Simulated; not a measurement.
# Cost against accuracy in the optics of WSeS (model structure)

Aim: to see which settings the spectrum of WSeS (model structure) depends on, and what each costs. The cell was made here by substitution or stacking, whether or not such a phase is known.

Calculated with an electronic-structure code; DFT, PBE, plane-wave PAW, default files, scalar-relativistic, independent-particle optical response without local fields.

## (1) The structure

The cell holds 3 atoms: 1 W, 1 Se and 1 S. Cell: a = 3.314 Å, b = 3.314 Å, c = 30.335 Å, α = 90.0°, β = 90.0°, γ = 120.0°. All Mo replaced by W in a single layer of MoSeS. Vacuum lies along c. The height across the vacuum is the one that the program set for its solve, not the one typed.

Structure file:

```cif
data_structure
_symmetry_space_group_name_H-M 'P 1'
_symmetry_Int_Tables_number 1
_cell_length_a 3.3143
_cell_length_b 3.3143
_cell_length_c 30.3349
_cell_angle_alpha 90.000
_cell_angle_beta 90.000
_cell_angle_gamma 120.000
_cell_volume 288.57
loop_
_atom_site_label
_atom_site_type_symbol
_atom_site_fract_x
_atom_site_fract_y
_atom_site_fract_z
_atom_site_occupancy
W1 W 0.00000 0.00000 0.31946 1
Se2 Se 0.66667 0.33333 0.26272 1
S3 S 0.66667 0.33333 0.37043 1
```

## (2) Relaxation

Spectra hang on bond lengths, so the cell is first brought to its minimum.

This step: DFT, PBE, plane-wave PAW, default files, scalar-relativistic, relaxation.

Contents of input.yaml:

```yaml
crystal:
  lattice:
    - [3.31430033, 0.0, 0.0]
    - [-1.65715017, 2.87026829, 0.0]
    - [0.0, 0.0, 19.20653151]
  atoms:
    - { symbol: W, position: [0.0, 0.0, 0.50454978] }
    - { symbol: Se, position: [0.66666667, 0.33333333, 0.41493916] }
    - { symbol: S, position: [0.66666667, 0.33333333, 0.58506084] }
  periodic: [true, true, false]
kpoints:
  mp_grid: { grid: [9, 9, 1] }
scf:
  occupations: { method: fermi_dirac, width: 0.05 }
hamiltonian:
  xc: pbe
  pseudopotentials: { kind: paw }
output:
  forces: true
  stress: true
relax:
  f_tol: 0.02
  max_steps: 50
  cell: {}
```

Started as:

```bash
$ dft run input.yaml --threads 4 --pin off --max-ram 8192MiB --backend cpu --events-out ev --progress --plain --runs-dir out
```

Numbers of over 12 decimals in the logs are rounded to 6 here.

Log:

```text
[...]
F+E_penalty+E_count = -16758.01820770 eV   max|allowed force component| = 9.311e-3 eV/Å   (the final SCF, on the basis selected at the relaxed cell)
  cell:  # Å, volume = 277.9893 Å³
    - [3.252950, 2.833315647015171e-9, 0]
    - [-1.626475, 2.817138, 0]
    - [0, 0, 30.334895]
  atoms:
    - { symbol: W, position: [0, 3.700743401629999e-17, 0.319462] }
    - { symbol: Se, position: [0.666667, 0.333333, 0.263016] }
    - { symbol: S, position: [0.666667, 0.333333, 0.370128] }
[key lines of the parts left out:]
SCF converged after 7 iterations
Free energy (F): -16758.018208 eV
Fermi energy:    -4.574192 eV
P = ½ c Tr σ = -0.0147 N/m
```

The job ended after 12 s (4 threads of Intel Xeon Platinum 8375C at 2.90GHz (Ice Lake), shared host; peak memory 0.64 GiB; 42 s of CPU time).

With the open boundary the program solves in a cell lengthened to 30.3 Å along the normal; volumes below are of that cell.

The steps of the relaxation:

```csv
step,energy less that of the first step (eV),largest force component (eV/Å),volume (Å³)
1,0.0000,0.5399,288.57
2,-0.0331,0.6632,275.59
3,-0.0472,0.1228,276.87
4,-0.0479,0.0320,278.63
5,-0.0481,0.0093,277.99
6*,-0.0478,0.0093,277.99
```

Relaxation steps marked * repeat the geometry before them on a plane-wave basis chosen anew for their cell, so energy and pressure can jump there.

Forces are held to the 6 operations that the run works with; a distortion that breaks them can't arise in this run.

```csv
cell as run,before,after,change
a (Å),3.314,3.253,-1.9 %
b (Å),3.314,3.253,-1.9 %
```

The relaxed structure:

```cif
data_structure
_symmetry_space_group_name_H-M 'P 1'
_symmetry_Int_Tables_number 1
_cell_length_a 3.2530
_cell_length_b 3.2530
_cell_length_c 30.3349
_cell_angle_alpha 90.000
_cell_angle_beta 90.000
_cell_angle_gamma 120.000
_cell_volume 277.99
loop_
_atom_site_label
_atom_site_type_symbol
_atom_site_fract_x
_atom_site_fract_y
_atom_site_fract_z
_atom_site_occupancy
W1 W 0.00000 0.00000 0.31946 1
Se2 Se 0.66667 0.33333 0.26302 1
S3 S 0.66667 0.33333 0.37013 1
```

The relaxation ends with a largest force component of 0.0093 eV/Å.

## (3) Spectrum

The spectrum is a sum over vertical transitions between filled and empty bands at the fixed density, so many empty bands are needed.

This step: DFT, PBE, plane-wave PAW, default files, scalar-relativistic, independent-particle optical response without local fields.

Contents of input.yaml:

```yaml
crystal:
  lattice:
    - [3.252950446, 2.8e-09, 0.0]
    - [-1.6264752255, 2.8171377221, 0.0]
    - [0.0, 0.0, 30.3348948149]
  atoms:
    - { symbol: W, position: [0.0, 0.0, 0.3194617807] }
    - { symbol: Se, position: [0.6666666667, 0.3333333333, 0.2630160237] }
    - { symbol: S, position: [0.6666666667, 0.3333333333, 0.3701275345] }
  periodic: [true, true, false]
kpoints:
  mp_grid: { grid: [9, 9, 1] }
scf:
  occupations: { method: fixed }
hamiltonian:
  xc: pbe
  pseudopotentials: { kind: paw }
output:
  optics:
    e_range: [0, 12]
    de: 0.05
    sigma: 0.05
    nscf_kmesh: { grid: [18, 18, 1] }
    bands: { spectra_wanted_up_to: 12 }
```

Log:

```text
[...]
Crystal: 3 atoms, lattice volume = 277.989 Å³
Basis set: ecut = 420 eV, 5537 PW (Γ)
Bands: 22, of which v1, the nominal top of the filled ones, is band 18 counted from 1 (17 counted from 0)
[...]
k-points: 12 of 81 (time reversal used)
[...]
SCF 1 converged in 12 iterations: F = -16758.018182 eV  dr2 = 2.94e-12
[...]
SCF converged after 12 iterations
Free energy (F): -16758.018182 eV
[...]
Fermi energy:    -5.425240 eV
[...]
(head of the table of spectra)
# eps_inf(xx yy zz) = 3.960228 3.960228 2.560295
# eps_inf_bands = all
# eps_inf_summed_bands(xx yy zz) = 3.942271 3.942271 2.544177
# eps_inf_completed(xx yy zz) = 3.960228 3.960228 2.560295
# k_sum = mesh_cells
# eps2_relative_error = 0.0006
# eps_inf_relative_error = 0.0039
# f_sum_n_eff(xx yy zz) = 21.574621 21.574621 21.881610 of n_electrons = 36.000000
# f_sum_n_eff_momentum_only(xx yy zz) = 20.774875 20.774875 21.047409
# n_bands = 53
# n_bands_set_by = photon_energy
# valid_up_to_ev = 16.177836
# evaluated_top_ev = 95.600000
# all_electron_strengths = true
# band_completion = completed
# lanczos_steps = 8
# wanted_up_to_ev = 12.000000
# change_inside_cells = 0.0003 (estimated)
```

Wall time 40 s (4 threads); peak memory 1.4 GiB; 2.5 min of CPU time.

Numbers from this step:

```
static polarisability along x                         : 7.146 Å
onset (0.5 % absorbance, or the direct gap if higher) : 1.694 eV
strongest absorbance peak                             : 3.047 eV
peak absorbance                                       : 24.38 %
least direct gap on the mesh                          : 1.694 eV
bands summed                                          : 53
spectra valid up to                                   : 16.18 eV
program's estimate of the k-sum error in Im epsilon   : 0.06 %
electrons in the f-sum                                : 21.57
```

The absorbance of the free sheet, E ∥ x or y has structure finer than the step of the table below, so its rows give means over 0.5 eV, whole bins alone (the curve runs from 0 to 12 eV). Peaks (eV: height): 2.55: 19.3, 3.05: 24.4, 3.50: 18.2, 4.05: 21.4, 5.40: 19.0, 6.40: 19.8, 7.05: 20.3.

Absorbance of the free sheet, E ∥ x or y against photon energy; means over each step:

```csv
photon energy (eV),"absorbance of the free sheet, E ∥ x or y (%)"
1.0,0
1.5,0.518
2.0,4.30
2.5,11.7
3.0,17.2
3.5,14.6
4.0,18.6
4.5,16.5
5.0,13.7
5.5,16.6
6.0,14.8
6.5,16.4
7.0,14.9
7.5,8.47
8.0,10.5
8.5,9.08
9.0,10.0
9.5,11.5
10.0,12.2
10.5,13.1
11.0,13.8
11.5,11.7
```

## (4) Line width, 0.3 eV

The broadening is typed; it stands in for lifetimes and for the finite mesh, and it sets peak heights.

input.yaml, as its differences from that of step 3:

```diff
@@ -21,3 +21,3 @@
     de: 0.05
-    sigma: 0.05
+    sigma: 0.3
     nscf_kmesh: { grid: [18, 18, 1] }
```

Log:

```text
[...]
Crystal: 3 atoms, lattice volume = 277.989 Å³
Basis set: ecut = 420 eV, 5537 PW (Γ)
Bands: 22, of which v1, the nominal top of the filled ones, is band 18 counted from 1 (17 counted from 0)
[...]
k-points: 12 of 81 (time reversal used)
[...]
SCF 1 converged in 12 iterations: F = -16758.018182 eV  dr2 = 2.94e-12
[...]
SCF converged after 12 iterations
Free energy (F): -16758.018182 eV
[...]
Fermi energy:    -5.425240 eV
[...]
(head of the table of spectra)
# eps_inf(xx yy zz) = 3.972340 3.972340 2.562168
# eps_inf_bands = all
# eps_inf_summed_bands(xx yy zz) = 3.955785 3.955785 2.547273
# eps_inf_completed(xx yy zz) = 3.972340 3.972340 2.562168
# k_sum = mesh_cells
# eps2_relative_error = 0.0072
# eps_inf_relative_error = 0.0039
# f_sum_n_eff(xx yy zz) = 21.729500 21.729500 22.029631 of n_electrons = 36.000000
# f_sum_n_eff_momentum_only(xx yy zz) = 20.929223 20.929223 21.188099
# n_bands = 56
# n_bands_set_by = photon_energy
# valid_up_to_ev = 16.167634
# evaluated_top_ev = 98.550000
# all_electron_strengths = true
# band_completion = completed
# lanczos_steps = 7
# wanted_up_to_ev = 12.000000
# change_inside_cells = 0.0002 (estimated)
```

Run time: 31 s. Hardware: 4 threads; peak memory 1.3 GiB; 2 min of CPU time.

This step gave:

* static polarisability along x: 7.175 Å
* strongest absorbance peak: 4.115 eV
* peak absorbance: 18.37 %
* bands summed: 56
* spectra valid up to: 16.17 eV
* program's estimate of the k-sum error in Im epsilon: 0.72 %
* electrons in the f-sum: 21.73

The absorbance of the free sheet has structure finer than the step of the table below, so its rows give means over 0.25 eV, whole bins alone (the curve runs from 0 to 12 eV). Peaks (eV: height): base run 2.550: 19.3, 3.050: 24.4, 3.500: 18.2, 4.050: 21.4, 5.400: 19.0, 6.400: 19.8, 7.050: 20.3; line width, 0.3 eV 4.100: 18.4, 5.450: 16.4, 10.850: 14.0.

The runs together. Table of absorbance of the free sheet by photon energy; means over each step:

```csv
photon energy (eV),base run (%),"line width, 0.3 eV (%)"
0.75,0,3.6e-5
1.00,0,0.00341
1.25,0,0.0926
1.50,0.0265,0.794
1.75,3.18,2.52
2.00,4.28,4.13
2.25,4.40,6.49
2.50,12.8,11.6
2.75,16.2,15.7
3.00,18.5,17.2
3.25,15.9,16.8
3.50,15.4,15.6
3.75,13.9,16.0
4.00,20.1,17.9
4.25,17.5,18.0
4.50,17.2,16.5
4.75,13.8,14.7
5.00,12.8,14.3
5.25,17.1,15.8
5.50,16.2,16.3
5.75,15.9,15.8
6.00,15.1,15.4
6.25,15.4,15.8
6.50,17.2,16.0
6.75,13.8,15.2
7.00,16.9,14.4
7.25,9.79,11.7
7.50,8.27,9.45
7.75,9.88,9.68
8.00,10.4,10.3
8.25,11.0,10.2
8.50,8.61,9.34
8.75,8.57,9.08
9.00,9.82,9.95
9.25,11.4,11.0
9.50,11.5,11.5
9.75,11.9,11.9
10.00,12.2,12.2
10.25,12.4,12.5
10.50,13.0,13.2
10.75,14.4,13.9
11.00,14.1,13.6
11.25,12.4,12.6
11.50,11.4,11.7
11.75,11.5,11.1
```

The static polarisability goes from 7.15 to 7.18 Å, the least direct gap stays at 1.69 eV, the onset stays at 1.69 eV and the strongest peak, at 3.05 eV before, now lies at 4.11 eV (another peak of like height takes the lead), in 79 % of the base run's time.

## (5) Biaxial strain, x -2.0 %, y -2.0 %

How does the response follow a deformation of the cell?

input.yaml, as its differences from that of step 4:

```diff
@@ -2,4 +2,4 @@
   lattice:
-    - [3.252950446, 2.8e-09, 0.0]
-    - [-1.6264752255, 2.8171377221, 0.0]
+    - [3.1878914371, 2.8e-09, 0.0]
+    - [-1.593945721, 2.7607949677, 0.0]
     - [0.0, 0.0, 30.3348948149]
@@ -11,3 +11,3 @@
 kpoints:
-  mp_grid: { grid: [9, 9, 1] }
+  mp_grid: { grid: [10, 10, 1] }
 scf:
@@ -21,3 +21,3 @@
     de: 0.05
-    sigma: 0.3
+    sigma: 0.05
     nscf_kmesh: { grid: [18, 18, 1] }
```

Log:

```text
[...]
Crystal: 3 atoms, lattice volume = 266.981 Å³
Basis set: ecut = 420 eV, 5249 PW (Γ)
Bands: 22, of which v1, the nominal top of the filled ones, is band 18 counted from 1 (17 counted from 0)
[...]
k-points: 14 of 100 (time reversal used)
[...]
SCF 1 converged in 12 iterations: F = -16757.969915 eV  dr2 = 2.62e-12
[...]
SCF converged after 12 iterations
Free energy (F): -16757.969915 eV
[...]
Fermi energy:    -5.514744 eV
[...]
(head of the table of spectra)
# eps_inf(xx yy zz) = 3.880732 3.880732 2.591169
# eps_inf_bands = all
# eps_inf_summed_bands(xx yy zz) = 3.862064 3.862064 2.574393
# eps_inf_completed(xx yy zz) = 3.880732 3.880732 2.591169
# k_sum = mesh_cells
# eps2_relative_error = 0.0006
# eps_inf_relative_error = 0.0039
# f_sum_n_eff(xx yy zz) = 21.600806 21.600806 21.911253 of n_electrons = 36.000000
# f_sum_n_eff_momentum_only(xx yy zz) = 20.781302 20.781302 21.050636
# n_bands = 51
# n_bands_set_by = photon_energy
# valid_up_to_ev = 15.619510
# evaluated_top_ev = 94.650000
# all_electron_strengths = true
# band_completion = completed
# lanczos_steps = 8
# wanted_up_to_ev = 12.000000
# change_inside_cells = 0.0004 (estimated)
```

Run time: 35 s. Hardware: 4 threads; peak memory 1.4 GiB.

This step gave:

```
static polarisability along x                         : 6.954 Å
onset (0.5 % absorbance, or the direct gap if higher) : 1.919 eV
strongest absorbance peak                             : 3.306 eV
peak absorbance                                       : 25.24 %
least direct gap on the mesh                          : 1.919 eV
bands summed                                          : 51
spectra valid up to                                   : 15.62 eV
program's estimate of the k-sum error in Im epsilon   : 0.06 %
electrons in the f-sum                                : 21.60
```

The atoms keep their fractional positions in the strained cell; they aren't relaxed.

The absorbance of the free sheet has structure finer than the step of the table below, so its rows give means over 0.25 eV, whole bins alone (the curve runs from 0 to 12 eV). Peaks (eV: height): base run 2.550: 19.3, 3.050: 24.4, 3.500: 18.2, 4.050: 21.4, 5.400: 19.0, 6.400: 19.8, 7.050: 20.3; biaxial strain, x -2.0 %, y -2.0 % 2.650: 20.1, 3.300: 25.2, 3.700: 18.2, 4.150: 22.6, 5.500: 20.6, 6.600: 18.8, 7.200: 18.0.

The runs together. Absorbance of the free sheet against photon energy; means over each step:

```csv
photon energy (eV),base run (%),"biaxial strain, x -2.0 %, y -2.0 % (%)"
1.25,0,0
1.50,0.0265,0
1.75,3.18,0.0855
2.00,4.28,3.67
2.25,4.40,4.52
2.50,12.8,9.83
2.75,16.2,18.7
3.00,18.5,11.8
3.25,15.9,19.1
3.50,15.4,16.1
3.75,13.9,15.9
4.00,20.1,18.5
4.25,17.5,20.6
4.50,17.2,18.4
4.75,13.8,16.2
5.00,12.8,12.8
5.25,17.1,15.1
5.50,16.2,18.2
5.75,15.9,15.3
6.00,15.1,16.5
6.25,15.4,15.9
6.50,17.2,17.5
6.75,13.8,16.6
7.00,16.9,14.2
7.25,9.79,16.3
7.50,8.27,10.8
7.75,9.88,8.57
8.00,10.4,10.4
8.25,11.0,10.9
8.50,8.61,10.9
8.75,8.57,9.72
9.00,9.82,9.12
9.25,11.4,10.5
9.50,11.5,11.3
9.75,11.9,12.8
10.00,12.2,14.3
10.25,12.4,13.5
10.50,13.0,13.5
10.75,14.4,14.6
11.00,14.1,15.4
11.25,12.4,14.1
11.50,11.4,11.5
11.75,11.5,11.7
```

The static polarisability goes from 7.15 to 6.95 Å, the least direct gap goes from 1.69 to 1.92 eV, the onset goes from 1.69 to 1.92 eV and the strongest peak goes from 3.05 to 3.31 eV, at about the same cost.

## (6) Cost and result

Times are for 4 threads of Intel Xeon Platinum 8375C at 2.90GHz (Ice Lake), shared host. The series side by side:

```csv
no.,run,strongest absorbance peak (eV),"onset (0.5 % absorbance, or the direct gap if higher) (eV)",static polarisability along x (Å),time,memory (GiB)
1,spectrum,3.047,1.694,7.146,40 s,1.4
2,"line width, 0.3 eV",4.115,1.694,7.175,31 s,1.3
3,"biaxial strain, x -2.0 %, y -2.0 %",3.306,1.919,6.954,35 s,1.4
```

## (7) What came out

| Property | Result |
| --- | --- |
| static polarisability along x | 7.15 Å |
| onset (0.5 % absorbance, or the direct gap if higher) | 1.69 eV |
| strongest absorbance peak | 3.05 eV |
| peak absorbance | 24.4 % |

**Reading.** The static polarisability moves most in “biaxial strain, x -2.0 %, y -2.0 %” (-3 %). It changes by under 1 % in “line width, 0.3 eV”. Lines 0.05 eV wide carry a tail of absorption under the direct gap, past the threshold already at 1.65 eV. Excitons and phonon-assisted transitions are missing, and so are local fields; PBE gaps are as a rule too small, which pulls the onset down and the polarisability up. In the base run ε includes the program's bounded estimate of what the bands above those summed add. Spin-orbit coupling is left out although heavy atoms are present. In the base run the cell is 30.3 Å high, and the in-plane polarisability is (ε − 1) times that height over 4π; a run in another cell uses its own height.

[Logs are printed without paths, hosts, clocks, repeated set-up lines and the standing remarks that a program may print on its own settings, such as how far it seeks lower states.]

[Hosts, paths, dates, database ids (printed as entryN), source tags and the programs' standing remarks are cut or masked in the printed files.]
